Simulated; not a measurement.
# Settings and their price: liquid (Cs,Li)F at 900 K (112 atoms)

Density of this cell: 3.08 g/cm³. The cell holds 112 atoms: 22 Cs, 34 Li and 56 F. Its edges and angles: a = 13.151 Å, b = 13.151 Å, c = 13.151 Å, α = 90.0°, β = 90.0°, γ = 90.0°. 112 atoms (22 Cs, 34 Li, 56 F) placed at random at 2.94 g/cm³, melted at 1600 K for 10 ps at fixed volume with the Lennard-Jones and Coulomb ion parameters for SPC/E (Joung and Cheatham, J. Phys. Chem. B 112, 9020 (2008)), full charges. Snapshot at the end of a hold of 15 ps at 900 K and zero pressure.

Geometry: as built.

Reference run: Kohn-Sham DFT, PBE, PAW (set soft_2), plane waves, cutoff 420 eV, Γ point, fixed occupations.

```
r.m.s. force component                           : 0.3988 eV/Å
pressure                                         : -1.974 GPa
gap (highest filled to lowest empty level) : 4.692 eV
SCF cycles                                       : 9
time                                             : 14 s on 8 threads of Intel Xeon Platinum 8488C (Sapphire Rapids), shared host
```

Q: Estimate how much each variant changes the results, and its time and memory.
- functional BLYP
- dispersion D3(BJ)+ATM
- functional r2SCAN (500 eV)
- support functions low
- cutoff 300 eV
- charge -1 (smearing 0.025 eV, spin polarised)

Each row is set against the plane-wave reference (Kohn-Sham DFT, PBE, PAW (set soft_2), plane waves; r.m.s. force component 0.399 eV/Å). Energies are set beside the reference only for runs with its functional, potentials and electron count. The program adds a Pulay correction for the finite basis to its stress, so pressure follows the cutoff otherwise than in a code without one. Times are for 8 threads of Intel Xeon Platinum 8488C (Sapphire Rapids), shared host. The reference's time includes grids, which some other runs skip.

```csv
run,"Δ force, r.m.s. (meV/Å)",share of r.m.s. force (%),Δ energy (meV/atom),Δ pressure (GPa),Δ gap (eV),cycles,time,host memory (GiB)
reference,-,-,-,-,-,9,14 s,3.2
functional BLYP,35.8,8.97,-,0.757,0.0798,9,12 s,3.2
dispersion D3(BJ)+ATM,6.58,1.65,-,-0.820,0,9,13 s,3.2
functional r2SCAN (500 eV),29.8,7.48,-,-1.12,0.634,10,30 s,6.2
support functions low,0.596,0.149,-4.07,0.0052,-7.0e-4,16,2.2 min,7.4
cutoff 300 eV,13.4,3.36,328,-0.0171,-0.0011,10,9.3 s,2.1
"charge -1 (smearing 0.025 eV, spin polarised)",24.0,6.01,-,-,-,17,22 s,5.1
```

Among the changes of functional, dispersion, potentials or spin set against this reference, functional BLYP moves the forces most, by 36 meV/Å r.m.s. (9.0 %). Among numerical settings the force difference runs from 0.60 meV/Å (support functions low) to 13 meV/Å (cutoff 300 eV). At 112 atoms the run with support functions low takes roughly 9.8 times the time of plane waves (whose run also made extra analyses, so the like-for-like ratio is larger), in 16 SCF cycles against 9. Differences between support functions and plane waves include what basis error the plane-wave run still has. 

[Logs are printed without paths, hosts, clocks, repeated set-up lines and the standing remarks that a program may print on its own settings, such as how far it seeks lower states.]

[Hosts, paths, dates, database ids (printed as entryN), source tags and the programs' standing remarks are cut or masked in the printed files.]
